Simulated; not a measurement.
# SiC (P6_3mc): C_Si (site 2), q = +2, part 2 of 2

Wanted: the geometry of C_Si (site 2) at charge +2 in SiC (P6_3mc), and the states that it brings. We take a cell of 108 host atoms with 1 Si taken out and 1 C put in.

Plane-wave PAW DFT, r2SCAN; relaxation and single points of a defect supercell at fixed charge in a uniform background.

So far. Step 2 (Relaxation, r2SCAN): Among the atoms that came to bonding distance: C45–C51 1.67 Å (from 1.88); C57–C51 1.70 Å (from 1.88); C59–C51 1.69 Å (from 1.89).

## Step 3: Single point

Level of this step: plane-wave PAW DFT, r2SCAN; single point of a charged defect supercell on the structure relaxed with r2SCAN; PAW set soft_1.

Defect states can disperse in a cell of this size, so the energy is taken again at a 2×2×2 shifted mesh, on the relaxed structure. This run also reports how far each state near the gap is spread.

The sampling is now a 2×2×2 shifted mesh.

The input, qp2.point/input.yaml:

```yaml
crystal:
  checkpoint: "../qp2.relax.run"
  host: checkpoint
total_charge: 2
basis:
  ecutwfc: 500
  xc_grid: 2
hamiltonian:
  xc: r2scan
  pseudopotentials: { kind: paw, paw: { folder: soft_1 } }
kpoints:
  mp_grid: { grid: [2, 2, 2], shift: [0.5, 0.5, 0.5] }
scf:
  occupations: { method: fermi_dirac, width: 0.01 }
  max_iter: 100
output:
  forces: true
  eigenvalues: true
  charged_corrections:
    epsilon: [7.09, 7.09, 7.35]
    static_epsilon: [10.43, 10.43, 10.95]
    defect_position: [0.555556, 0.444444, 0.666501]
  eigenstates: { localisation: true }
  populations: true
  band_densities: [{ bands: [v1, v1] }, { bands: [c1, c1] }]
  write_density: true
  write_potential: true
  volumetric_format: npy
checkpoint:
  read: "../qp2.relax.run"
  write: "../qp2.point.run"
  compress: false
  write_wavefunctions: false
  write_every: 100000
```

The run is started by

```sh
> dft run input.yaml --threads 8 --pin off --max-ram 15073MiB --backend cpu --events-out ev --progress --plain --runs-dir out
```

Numbers of over 12 decimals in the logs are rounded to 6 here.

The program printed:

```text
[...]
crystal.checkpoint: the structure is that of <dir>, a `relax` run, at its step 7: its result, under r2scan at a charge of 2 e; 108 atoms read, 0 with a starting moment; crystal.structure_sha256 for this input is
[...]
Crystal: 108 atoms, lattice volume = 1116.095 Å³
Basis set: ecut = 500 eV, 28399 PW (Γ), exchange–correlation on 144×144×240 points (8 copies of the dense FFT grid, shifted against one another)
Bands: 323, of which v1, the nominal top of the filled ones, is band 215 counted from 1 (214 counted from 0)
Symmetry: 1 space group operations
[...]
k-points: 4 of 8 (time reversal used)
[...]
SCF iter  10: F=-47758.913569 eV  HF=-47758.913569 eV  |F-HF|=1.05e-8  |Δ(HF+E_count)|=   1.72e-8  Δρ=6.14e-7  dr2=1.49e-8  dr2_τ=3.85e-10  ethr=2.33e-11  ⟨swp⟩=12.5  Hψ=8098  notcnv=0
SCF 1 converged in 10 iterations: F = -47758.913569 eV  dr2 = 1.49e-8
[...]
SCF converged after 10 iterations
Free energy (F): -47758.913569 eV
[...]
Internal energy: -47758.902517 eV  (E = F + TS)
E sigma→0 (E₀):  -47758.908043 eV
Entropy (-TS):   -0.011051 eV (-0.102 meV/atom)
Fermi energy:    9.140234 eV
[...]
--- Forces (eV/Å), atoms counted from 1 ---
  atom   1  Si    -0.07037395     0.06211143    -0.07309959
  atom   2  Si     0.08992666    -0.05829755    -0.09258734
  [... 42 atoms left out ...]
  atom  45  C      0.07214417    -0.17975863     0.04962845
  [... 3 atoms left out ...]
  atom  49  Si    -0.06902550    -0.00069638    -0.10555219
  [... 1 atom left out ...]
  atom  51  C     -0.30506333     0.19197804    -0.13567778
  [... 1 atom left out ...]
  atom  53  Si    -0.10423511     0.08302330    -0.03074700
  [... 3 atoms left out ...]
  atom  57  C      0.18824311    -0.11838174     0.09576592
  [... 1 atom left out ...]
  atom  59  C      0.20624337    -0.11144711     0.07723361
  [... 3 atoms left out ...]
  atom  63  Si    -0.14735734     0.10197492    -0.07601228
  [... 25 atoms left out ...]
  atom  89  Si    -0.07528962     0.06898541     0.00750194
  [... 3 atoms left out ...]
  atom  93  C      0.20322979     0.01167594     0.06271874
  [... 7 atoms left out ...]
  atom 101  Si    -0.10459278     0.09476931    -0.04960452
  [... 7 atoms left out ...]
  max |Σ_I F_I| component: 5.47e-2 eV/Å
[...]
F Makov-Payne    = n/a  (the rows are of the electrons' constant alone; dft place-levels tells what screens the charge)
[...]
--- Band table (eV) ---
[...]
[... further k-points left out ...]
--- Löwdin populations: 108 sites ---
  site symbol       q [e]
     0     Si      2.9179
     1     Si      2.9232
  [... 42 atoms left out ...]
    44      C      4.6636
  [... 3 atoms left out ...]
    48     Si      2.9435
  [... 1 atom left out ...]
    50      C      3.8845
  [... 1 atom left out ...]
    52     Si      2.9574
  [... 3 atoms left out ...]
    56      C      4.6688
  [... 1 atom left out ...]
    58      C      4.6725
  [... 3 atoms left out ...]
    62     Si      2.9607
  [... 25 atoms left out ...]
    88     Si      2.9567
  [... 3 atoms left out ...]
    92      C      4.6639
  [... 7 atoms left out ...]
   100     Si      2.9578
  [... 7 atoms left out ...]
  spilling = 0.009845 (of n_electrons = 430.000000)
--- Band densities, each state counted as filled ---
  window                                       electrons  max residual (eV)  cut levels
  bands: [v1, v1]                               2.000000             1.6e-8           0
  bands: [c1, c1]                               2.000000             9.7e-5           0
```

It took 2.2 min on 8 threads of Arm Neoverse V1, shared host; peak memory 8.2 GiB.

The column dr2 measures how far the density is from self-consistency, as an energy; F and HF (Harris–Foulkes) agree once it is small.

Under r2SCAN at a 2×2×2 shifted mesh the largest force component on this structure is 0.31 eV/Å, so it isn't at rest in these settings.

From eigenstates.tsv, first k-point; energies on the run's zero. The participation number counts the atoms that a state is spread over, of 108; bands count from 0.

| spin | band | energy (eV) | occupation | participation | largest share on | share |
| --- | --- | --- | --- | --- | --- | --- |
| both | 210 | 8.579 | 2.00 | 74.7 | C45 | 0.03 |
| both | 211 | 8.709 | 2.00 | 72.9 | C79 | 0.02 |
| both | 212 | 8.846 | 2.00 | 73.3 | C19 | 0.02 |
| both | 213 | 8.866 | 2.00 | 70.4 | C45 | 0.03 |
| both | 214 | 8.955 | 2.00 | 82.1 | C93 | 0.02 |
| both | 215 | 9.131 | 1.44 | 78.8 | C93 | 0.03 |
| both | 216 | 12.157 | 0.00 | 99.9 | Si87 | 0.02 |
| both | 217 | 12.207 | 0.00 | 94.0 | Si28 | 0.02 |
| both | 218 | 12.457 | 0.00 | 94.8 | Si39 | 0.02 |
| both | 219 | 12.521 | 0.00 | 91.3 | Si87 | 0.02 |
| both | 220 | 12.756 | 0.00 | 104.6 | C51 | 0.01 |

Valence electrons by atom (Löwdin), nearest atoms first, with the excess over far atoms of the same element, which can also hold differences between inequivalent host sites (the log counts sites from 0):

| atom | distance from the centre (Å) | electrons | excess |
| --- | --- | --- | --- |
| C51 | 0.01 | 3.884 | -1.069 |
| C93 | 1.68 | 4.664 | -0.289 |
| C45 | 1.68 | 4.664 | -0.289 |
| C59 | 1.68 | 4.672 | -0.280 |
| C57 | 1.69 | 4.669 | -0.284 |
| Si49 | 3.02 | 2.944 | 0.011 |
| Si89 | 3.02 | 2.957 | 0.024 |
| Si101 | 3.03 | 2.958 | 0.025 |

Electrostatic potential energy in the ac plane at fractional y = 0.444, through the centre, with atoms of Si and C within 0.45 Å of it. With pseudopotentials it is smooth inside the atoms' cores, unlike the true potential.

Ten even steps from '_' (-33 eV) to '@' (13 eV), each cell a mean:
```
%%##%%%%@@@@@@@@%%%%##%%@@@@@@@@@@%%####%%@@@@@@@@@@
@@@@@@@@@@@@@@@@@@@@@@@@@@@@@@@@@@@@@@@@@@@@@@@@@@@@
@@%%%%@@@@@@@@@@@@%%%%%%@@@@@@@@@@@@%%%%@@@@@@@@@@@@
##**##%%@@@@@@@@%%##**##%%@@@@@@@@%%##**%%@@@@@@@@@@
%%####%%@@@@@@@@%%%%####%%@@@@@@@@%%####%%@@@@@@@@@@
@@@@@@@@@@@@@@@@@@@@@@@@@@@@@@@@@@@@@@@@@@@@@@@@@@@@
@@@@@@@@##++++##%%@@%%@@@@%%##%%@@@@%%@@@@##++++**%%
%%@@@@##::--==::++%%%%%%##::____++%%%%%%##----==::++
%%@@@@##--::----**@@@@@@%%==..::**@@@@@@%%==::--::**
@@@@@@@@%%****##@@@@@@@@@@**==++%%@@@@@@@@%%**++##@@
@@@@@@%%==____==%%@@%%@@##..____++%%%%%%@@**..__::##
######%%++::::++%%##**##%%**==++%%%%**##%%##--..==##
%%####%%@@@@@@@@%%%%##%%@@@@@@@@@@%%####%%@@@@@@@@@@
@@@@@@@@@@@@@@@@@@@@@@@@@@@@@@@@@@@@@@@@@@@@@@@@@@@@
@@@@@@%%##++++##%%@@@@@@%%**++++##@@@@@@@@##++++**%%
%%@@%%**::====::**%%@@%%++::++----##@@@@%%----++::++
%%@@@@##--------##@@@@%%**::--::==%%@@@@%%==::--::**
@@@@@@@@%%****%%@@@@@@@@@@##**##%%@@@@@@@@%%##**##@@
@@@@@@%%==____==%%@@@@@@##::____**@@@@@@@@**..__::##
%%####%%**::::++%%######%%==::::##%%####%%##--::==%%
%%####%%@@@@@@@@%%%%##%%@@@@@@@@@@%%####%%@@@@@@@@@@
@@@@@@@@@@@@@@@@@@@@@@@@@@@@@@@@@@@@@@@@@@@@@@@@@@@@
@@%%%%@@@@@@@@@@@@%%%%%%@@@@@@@@@@@@%%%%@@@@@@@@@@@@
%%####%%@@@@@@@@%%######%%@@@@@@@@%%####%%@@@@@@@@@@
```
Columns run along a (9.2 Å; values clipped at the 3rd and 97th percentile), rows up along c (15.1 Å). Atoms in or near the plane, at fractional coordinates: Si at (0.22, 0.33), Si at (0.23, 0.67), C at (0.22, 0.21), C at (0.22, 0.54), Si at (0.55, 0.33), C at (0.56, 0.67), C at (0.56, 0.21), C at (0.55, 0.56), Si at (0.89, 0.33), Si at (0.88, 0.67), C at (0.89, 0.21), C at (0.89, 0.54).

Valence density in the ac plane at fractional y = 0.444, through the centre, with atoms of Si and C within 0.45 Å of it. It is the smooth field of the valence electrons, not physical close to the nuclei.

Values in e/Å³, 13 rows by 16 columns, each cell a mean:
```
0.3 0.3 0.1 0.1 0.1 0.2 0.3 0.2 0.1 0.1 0.2 0.3 0.2 0.1 0.1 0.1
0.5 0.6 0.2 0.1 0.1 0.4 0.7 0.4 0.1 0.1 0.3 0.6 0.5 0.2 0.1 0.2
0.3 0.3 0.2 0.1 0.1 0.3 0.4 0.2 0.1 0.1 0.2 0.4 0.3 0.1 0.1 0.1
0.4 0.4 0.3 0.2 0.3 0.4 0.5 0.4 0.5 0.5 0.4 0.5 0.4 0.3 0.2 0.3
0.3 0.3 0.3 0.3 0.3 0.3 0.3 0.5 1.2 1.3 0.6 0.3 0.3 0.3 0.3 0.3
0.2 0.2 0.7 1.4 1.1 0.4 0.2 0.5 1.3 1.3 0.6 0.2 0.3 1.0 1.4 0.8
0.3 0.3 0.6 0.9 0.7 0.4 0.3 0.4 0.5 0.5 0.4 0.3 0.4 0.7 0.9 0.6
0.3 0.3 0.2 0.2 0.2 0.3 0.3 0.3 0.2 0.2 0.3 0.3 0.3 0.2 0.2 0.2
0.4 0.4 0.4 0.2 0.3 0.4 0.4 0.4 0.3 0.2 0.4 0.4 0.4 0.3 0.2 0.4
0.2 0.2 0.5 1.0 0.7 0.2 0.1 0.3 0.9 0.9 0.4 0.1 0.2 0.7 1.0 0.5
0.4 0.3 0.8 1.3 1.1 0.5 0.3 0.6 1.2 1.2 0.7 0.3 0.4 1.1 1.3 0.9
0.2 0.3 0.2 0.1 0.1 0.2 0.3 0.2 0.1 0.1 0.2 0.3 0.2 0.1 0.1 0.2
0.6 0.7 0.3 0.1 0.1 0.5 0.7 0.4 0.1 0.1 0.3 0.7 0.5 0.2 0.1 0.2
```
Columns run along a (9.2 Å), rows up along c (15.1 Å). Atoms in or near the plane, at fractional coordinates: Si at (0.22, 0.33), Si at (0.23, 0.67), C at (0.22, 0.21), C at (0.22, 0.54), Si at (0.55, 0.33), C at (0.56, 0.67), C at (0.56, 0.21), C at (0.55, 0.56), Si at (0.89, 0.33), Si at (0.88, 0.67), C at (0.89, 0.21), C at (0.89, 0.54).

From the caveats of place-levels on the r2SCAN run of this state at a 2×2×2 shifted mesh, each cut to its opening words:

- charge +2: it parts from the run at its places by a charge that spreads by about 3.3 Å along one vector (1.4 Å or more is wide), by its potential at epsilon [7.09, 7.09, [...]
- charge +2: a band-filling correction moves a carrier to the host's band edge, which changes its energy by -0.594 eV
- charge +2: its alignment with the host at atomic sites is doubtful: the mean over the far sites moves by +0.1537 eV from their farther parts to their nearer, more than [...]
- charge +2: the host's ions (past the first shell or, of a walk that freed a part, those that it held) aren't shown at rest: they stand up to 0.059 Å off their sites, 0.89 [...]
- charge +2: its sublattices stand up to 0.0224 Å off the host's, which by the two runs' forces adds about +0.04 eV to its energy against the host's, and moves the band [...]

## Step 4: Outcome

* charge: +2
* total moment: none, the run has no spin polarisation
* energy gained in the first finished relaxation of this state as set up: 4.89 eV, from the randomly displaced start
* largest displacement from the ideal sites: 0.21 Å
* neighbours of C51: C 1.67, C 1.68, C 1.69, C 1.70, Si 3.02, Si 3.03, Si 3.03, Si 3.04, Si 3.04, Si 3.04, Si 3.04, Si 3.04, Si 3.04, Si 3.04 Å
* move of C51 off its site: 0.02 Å
* states at the filling edge: filled in part

What this shows: At charge +2 the cell relaxes by 4.89 eV from its start (a figure that depends in part on that start) in its first finished relaxation; after the last one (r2SCAN) atoms stand up to 0.21 Å from the ideal sites. place-levels (r2SCAN) holds charge +2 at 0 μB (lowest) and 2 μB (0.08 eV over the lowest), and puts (+2/+1) at 0.00 eV (with band filling) above the valence top, with a gap of 2.37 eV. The energy fell by 4.894 eV from the randomly displaced start; against the sites as typed, C59 ends farthest off, by 0.21 Å. Against a neutral run at the same places, place-levels reads the difference in charge as wide (3.31 Å where it is widest against the cell, wide from 1.39 Å); the carrier so read can be that of either run. Under r2SCAN at a 2×2×2 shifted mesh, some levels at the filling edge are filled in part, under a smearing of 0.01 eV. Under r2SCAN at a 2×2×2 shifted mesh, the place-levels run that reads this state adds a band-filling term of -0.59 eV, which it does where it finds carriers beyond a band edge of the host. What this leaves open: r2SCAN makes the gap too small and tends to spread out bound carriers; force components of up to 0.31 eV/Å remain in a run at the final settings.

[Logs are printed without paths, hosts, clocks, repeated set-up lines and the standing remarks that a program may print on its own settings, such as how far it seeks lower states.]

[Hosts, paths, dates, database ids (printed as entryN), source tags and the programs' standing remarks are cut or masked in the printed files.]

[A defect's name tells the site on which it was built; relaxed atoms can leave that site.]

[For some hosts the program warned that the k-mesh of the response run may be too coarse for force constants and the static dielectric constant; such warnings are not shown here.]
